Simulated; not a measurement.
## CaF2 (Fluorite): a many-body input that goes wrong, and its mend

Aim: the G0W0 gap of CaF2 (Fluorite). The first input has a fault.

Method: G0W0 on PBE, plane waves, PAW.

### 1. The starting structure

Symmetry: Fm-3m, No. 225, cubic system. The conventional cell has a = 5.462 Å, b = 5.462 Å, c = 5.462 Å, α = 90.00°, β = 90.00°, γ = 90.00°. Nearest to Ca lie 8 F at 2.37 Å. Nearest to F lie 4 Ca at 2.37 Å. Farther neighbours and most contacts between anions are not listed.

The cell and positions come from the Crystallography Open Database and are kept as given unless a step says otherwise. The default PAW set here is soft_2. Its files were made with PBE.

### 2. First try

File input.yaml:

```yaml
crystal:
  lattice:
    - [0.0, 2.731, 2.731]
    - [2.731, 0.0, 2.731]
    - [2.731, 2.731, 0.0]
  atoms:
    - { symbol: Ca, position: [0.0, 0.0, 0.0] }
    - { symbol: F, position: [0.25, 0.25, 0.25] }
    - { symbol: F, position: [0.75, 0.75, 0.75] }
kpoints:
  mp_grid: { grid: [4, 4, 4] }
hamiltonian:
  xc: pbe
scf:
  occupations: { method: fixed }
  max_iter: 60
gw:
  n_empty_bands: 42
  ecut_chi: 60
  qp_bands: [v2, c2]
  qp_kpoints: band_edges
  screening: { model: contour_deformation }
total_charge: 1
```

On the command line:

```console
$ dft run input.yaml --threads 3 --pin off --max-ram 92160MiB --backend cuda --events-out ev --progress --plain --runs-dir out --devices 1 --max-vram 13GiB  # rebuilt from the run's record
```

Numbers of over 12 decimals in the logs are rounded to 6 here.

The log of the run:

```text
Error: inconsistent input (scf.occupations.method, magnetization): a σ = 0 step fill (method: fixed, or a smearing width below the step floor) cannot realise an odd electron count (23) — the per-k integer fill puts the same N_el/2 bands in each spin channel; use a smearing method with a finite width, such as fermi_dirac
```

Elapsed: 0.09 s, on 3 threads of AMD EPYC 7R13 (Zen 3), shared host; peak memory 0.084 GiB.

**Diagnosis.**

The input was rejected at the start.

The program's message: “Error: inconsistent input (scf.occupations.method, magnetization): a σ = 0 step fill (method: fixed, or a smearing width below the step floor) cannot realise an odd electron count (23) — the per-k int …”

The fault: a charged cell. Adding or removing electrons leaves a partly filled band.

### 3. A better input

Now the one-shot GW correction: screening in the RPA, then the self-energy of the levels asked for.

input.yaml, the sections that differ from step 2:

```yaml
kpoints:
  mp_grid: { grid: [6, 6, 6] }
scf:
  occupations: { method: fixed }
gw:
  n_empty_bands: 169
  ecut_chi: 150
  qp_bands: [v2, c2]
  qp_kpoints: band_edges
  screening: { model: contour_deformation }
# crystal, hamiltonian: as in step 2
# total_charge: removed
```

The log of the run:

```text
GPUs: using 1 of 1 available (devices: 1).
[...]
device memory: the entry about to start is reckoned to put 0.5 GiB on a device that reports 70.0 GiB free (of which the cap on the GPU budget leaves the run 13.0 GiB)
GPU FFT provider: cuFFT
GPU libraries: cuBLAS 13.8.2, cuFFT 12.4.0, cuSOLVER 12.3.4
Crystal: 3 atoms, lattice volume = 40.738 Å³
Basis set: ecut = 420 eV, 821 PW (Γ)
Bands: 16, of which v1, the nominal top of the filled ones, is band 12 counted from 1 (11 counted from 0)
Symmetry: 48 space group operations
[...]
k-points: 16 of 216
[...]
GPU buffer pool allocated for 19683 grid points (all kernels)
GPU transforms: local potential and band sums: pruned to the plane-wave sphere, on 25×25×25
[...]
SCF iter   1: F=—  HF=-3439.803417 eV  |F-HF|=—  |Δ(HF+E_count)|=         —  Δρ=6.22e-4  dr2=6.34e-5  ethr=1.77e-3  ⟨swp⟩=4.1  Hψ=1297  notcnv=0  defer=16
[...]
0    12      3.0716   -31.6496     5.5290   -23.9150  0.7925     0.8142     0.8660  root
     0    13     10.6274    -5.9944    -3.3279   -10.2757  0.8839    11.5851    11.5808  root
     0    14     12.4977    -7.9427    -4.6905   -15.6105  0.8538    15.5519    15.4750  root
     1    11      2.9485   -31.4241     5.5151   -23.6868  0.7923     0.6730     0.7263  root
     1    12      2.9485   -31.4241     5.5151   -23.6868  0.7923     0.6730     0.7263  root
     1    13     11.3001    -6.6369    -3.2866   -10.9641  0.8793    12.3462    12.3408  root
     1    14     12.5530    -8.1272    -4.6709   -15.7743  0.8526    15.6066    15.5292  root
[...]
9    14     13.1554    -8.4143    -4.9822   -16.6111  0.8458    16.4731    16.3700  root ?
[...]
15    11      3.0223   -31.4522     5.4964   -23.7771  0.7920     0.7926     0.8436  root
    15    12      3.2647   -31.9754     5.5575   -24.2495  0.7924     1.0471     1.0963  root
    15    13     11.6804    -8.1849    -3.8471   -14.2938  0.8594    13.9785    13.9422  root
    15    14     13.0270    -9.2803    -4.6656   -17.0070  0.8529    16.1658    16.0881  root
[key lines of the parts left out:]
SCF converged after 7 iterations
Free energy (F): -3439.803808 eV
Fermi energy:    3.326241 eV
```

The job ended after 16 s (1 × NVIDIA H100 80GB HBM3 (shared by 6 runs) with 3 threads; peak memory 1.1 GiB; 15 s of CPU time).

Reading the cycles: dr2 is the Hartree energy of the density residual (eV), the measure of convergence; HF is the Harris–Foulkes estimate of the energy, which meets the free energy F at convergence.

This step gave:

```yaml
bands_summed: 181
rpa_eps_infinity_on_this_mesh_eigenvalues: 2.191, 2.191, 2.191
plane_waves_in_the_screening_matrix: 169
q_points_in_the_mesh: 216
g0w0_gap_on_the_mesh: 10.41 eV
k_of_the_valence_top: 0, -0.5, -0.5
k_of_the_conduction_bottom: 0, 0, 0
starting_gap_on_the_mesh: 7.301 eV
z_at_the_valence_top: 0.7925
z_at_the_conduction_bottom: 0.8839
least_direct_g0w0_gap_on_the_computed_points: 10.71 eV
```

The gap on the mesh goes from 7.30 eV to 10.41 eV, a correction of +3.11 eV. Between the two edge states, bare exchange in place of the xc potential would open the gap by 12.00 eV, and correlation takes back 8.89 eV.

### 4. Summary of results

```yaml
first_try: refused after 0.09 s
better_run: G0W0 gap on the mesh 10.41 eV (6×6×6 mesh, 169 empty bands, screening to 150 eV)
```

What this shows: The second run differs in: mesh, empty bands, screening cutoff (eV), cell charge and iteration cap. Bands and cutoff are finite, so the gap is not at the basis limit. The miss can reach some tenths of an eV and take either sign; the mesh is an error of its own.

[Paths, hosts, dates, memory and timing lines, banners, echoed tables and standing remarks are left out of the program output.]

[Logs are printed without paths, hosts, clocks, repeated set-up lines and the standing remarks that a program may print on its own settings, such as how far it seeks lower states.]

[Runs of the session that timed out or met a known fault of the program may be left out.]

[Cells called generated may have been cut or substituted from an entry of the Crystallography Open Database or the Materials Project.]

[Hosts, paths, dates, database ids (printed as entryN), source tags and the programs' standing remarks are cut or masked in the printed files.]
